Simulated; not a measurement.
**LaCo2P2: checking a spin model with pencil and paper**

Task: from a short table of exchange couplings for LaCo2P2, derive the molecular field and what follows from it.

Method: PBE; plane-wave spin-polarised DFT, collinear, PAW, exchange couplings from one run's states; PAW set soft_1.

In doubt: couplings from runs with rigid moments are approximate, which bears on exchange couplings and what follows from them.

### Step 1. Set-up

The structure is tetragonal, space group I4/mmm (No. 139). The conventional cell has a = 3.800 Å, b = 3.800 Å, c = 11.014 Å, α = 90.00°, β = 90.00°, γ = 90.00°. La has 8 P at 3.15 Å and 8 Co at 3.35 Å nearest. Nearest to Co lie 4 P at 2.20 Å and 4 Co at 2.69 Å and 4 La at 3.35 Å. Nearest to P lie 4 Co at 2.20 Å and 4 La at 3.15 Å. Farther neighbours are not listed.

### Step 2. The couplings

File input.yaml:

```yaml
crystal:
  lattice:
    - [-3.800378647, 3.800378647, 11.0141000654]
    - [0.0, 0.0, 11.0141000654]
    - [0.0, 3.800378647, 0.0]
  atoms:
    - { symbol: La, position: [0.0, 0.0, 0.0] }
    - { symbol: La, position: [0.5, 0.0, 0.0] }
    - { symbol: Co, position: [0.0, 0.25, 0.5], spin: 0.5 }
    - { symbol: Co, position: [0.5, 0.25, 0.5], spin: -0.5 }
    - { symbol: Co, position: [0.5, 0.75, 0.5], spin: 0.5 }
    - { symbol: Co, position: [0.0, 0.75, 0.5], spin: -0.5 }
    - { symbol: P, position: [0.0, 0.35034909, 0.0] }
    - { symbol: P, position: [0.5, 0.35034909, 0.0] }
    - { symbol: P, position: [0.0, 0.64965091, 0.0] }
    - { symbol: P, position: [0.5, 0.64965091, 0.0] }
magnetization:
  spin_polarized: true
kpoints:
  mp_grid: { grid: [6, 12, 12] }
  band_path:
    path:
      - [0.0, 0.0, 0.0]
      - [0.5, 0.0, 0.5]
      - [0.0, 0.0, 0.5]
      - [0.0, 0.0, 0.0]
      - [0.5, 0.5, 0.0]
      - [1.0, 0.5, 0.5]
      - [0.5, 0.5, 0.5]
    npoints: 11
hamiltonian:
  xc: pbe
  pseudopotentials: { kind: paw, paw: { folder: soft_1 } }
scf:
  occupations: { method: fermi_dirac, width: 0.05 }
  lower_state_search: "off"
output:
  write_bands: true
  eigenstates:
    nscf_kmesh: { grid: [6, 12, 12] }
    top_band: c110
    exchange_couplings: { magnetic: [{ species: Co }] }
checkpoint:
  read: ground.run
```

On the command line:

```bash
$ dft run input.yaml --threads 4 --pin off --max-ram 8192MiB --backend cpu --events-out ev --progress --plain --runs-dir out
```

Numbers of over 12 decimals in the logs are rounded to 6 here.

The log of the run:

```text
[...]
k-point 0 ↑: bands = [... 51 lower, 13.6604, 13.7533, 13.7533, 14.4628, 14.5941, 14.7671, 15.8693, 15.8693, ... 9 higher]
  k-point 1 ↑: bands = [... 51 lower, 13.7471, 13.7822, 13.9343, 14.4241, 14.6595, 14.9418, 15.4470, 15.4972, ... 9 higher]
  k-point 2 ↑: bands = [... 51 lower, 13.8957, 13.9649, 14.2846, 14.2862, 14.7401, 14.7647, 14.7844, 15.4372, ... 9 higher]
  k-point 99 ↓: bands = [... 51 lower, 13.0324, 13.1561, 13.1561, 13.2404, 13.2404, 13.9731, 13.9731, 14.8006, ... 9 higher]
[key lines of the parts left out:]
SCF converged after 3 iterations
Magnetization: 0.0000 μB (55.0000 up, 55.0000 down)
Free energy (F): -36038.063930 eV
Fermi energy:    14.347370 eV
```

Elapsed: 6.4 min, on 4 threads of Arm Neoverse V2, shared host; peak memory 3.2 GiB; 25 min of CPU time.

No rotation is typed; constrained moments failed or did not fit here, and the run fell back to rigid ones.

This run about the antiferromagnetic state, at rigid moments, gave the couplings below. The convention is E = −Σ J_ij e_i·e_j over ordered pairs of unit vectors, so every pair counts twice and J > 0 favours parallel moments. The Co atoms that carry the moments see the same couplings, so one of them stands for all; s is +1 for neighbours whose moment is parallel in this state and −1 for opposed ones.

```csv
distance (Å),neighbours z,s,J (meV)
2.69,4,+1,5.82
3.80,4,+1,-0.203
5.37,4,+1,1.82
```

Shells beyond 5.37 Å are left out: from this cut on the running sum stays, over the next shells, within 2.5 % of the sum out to 9.7 Å, so closeness to the program's value is partly built in; the exercise shows the formula.

### Step 3. Mean-field temperature

In mean field each spin sees h = 2 J₀ m along its own direction, with J₀ = Σ z s J (the 2 comes from counting each pair twice). For classical unit spins m = coth x − 1/x with x = h/k_BT, which is x/3 for small x, so order sets in at k_BT = 2 J₀/3.

| distance (Å) | z × s × J | term (meV) | running J₀ (meV) | 2 J₀/3k_B (K) |
| --- | --- | --- | --- | --- |
| 2.69 | 4 × (+1) × (5.82) | 23.3 | 23.3 | 180 |
| 3.80 | 4 × (+1) × (-0.203) | -0.812 | 22.5 | 174 |
| 5.37 | 4 × (+1) × (1.82) | 7.28 | 29.7 | 230 |

With k_B = 0.08617 meV/K: T = 2 × 29.75 / (3 × 0.08617) = 230 K. The program, summing all shells, gives 226 K.

### Step 4. Energies of other orders

The energy of a collinear order is −Σ z s J a spin, with the signs s of that order. Summed by program over every pair out to 9.7 Å, against the free energies of self-consistent runs at a smearing of 0.05 eV (meV a magnetic atom, above «antiferro q=(1/2,1/2,1/2) +−+−»; q in fractions of the reciprocal vectors of the smallest cell):

| typed order | from the couplings | self-consistent | largest moment (μB) |
| --- | --- | --- | --- |
| ferro ++ | 0.317 | 0.333 | 0.51 |
| antiferro q=(0,0,1/2) +−−+ | 20.4 | 20.3 | 0.36 |
| antiferro q=(0,0,1/2) +−+− | 20.9 | 20.6 | 0.35 |

### Step 5. Summary of results

* J₀ from the table: 29.7 meV
* mean-field temperature by hand: 230 K
* mean-field temperature of the program: 226 K

In words: The table gives J₀ = 29.7 meV and a mean-field temperature of 230 K, 1.7 % from the program's value. Summed by distance, the neighbours at 2.69 Å support the order most, with 23.3 meV. The couplings miss the energies of the other orders by up to 5 %; leaving out the last 1 Å of pairs moves the sums by up to 0.249 meV. Couplings as large as those listed do not join the spins in all three directions, so the real order hangs on weaker ones, and an isotropic model of layers or chains alone would not order above 0 K. Fluctuations lower the estimate: 124 K by Tyablikov, against 226 K in mean field. The measured 125 K (Curie temperature; “Evolution of magnetism in cerium doped LaCo2P2 crystals: a magnetic phase diagram” (2017, arxiv:1702.05965)) is not set against the computed temperatures: the state computed is of another kind than the measured one, or its couplings lead away from it.

**Limits.** This exercise is set only for crystals whose listed pairs give the program's mean-field value within 4 %, so that agreement is no test of the method. Temperatures are for classical spins of fixed length. Couplings at rigid moments can miss size and sign. Moments collapsed or turned in other starts, so a Heisenberg model is a rough guide here. The cell is a computed entry of a database, at its computed volume; whether it is the phase that this substance takes at low temperature was not checked, so the results belong to this structure alone. Left out of this account: 1 Monte Carlo run that failed a check (kept pairs that miss the full mean field or do not join the spins in all directions, a cold end out of equilibrium, or a doubtful anisotropy). The program's own search for lower states was off in the run that this rests on.

[Logs and program files are shortened in this print: banners, set-up blocks, solver, clock and traceback lines can be left out without a mark of their own.]

[Logs are printed without paths, hosts, clocks, repeated set-up lines and the standing remarks that a program may print on its own settings, such as how far it seeks lower states.]

[Hosts, paths, dates, database ids (printed as entryN), source tags and the programs' standing remarks are cut or masked in the printed files.]

[Where a cell is said to come from a database of computed structures, the database is the Materials Project.]
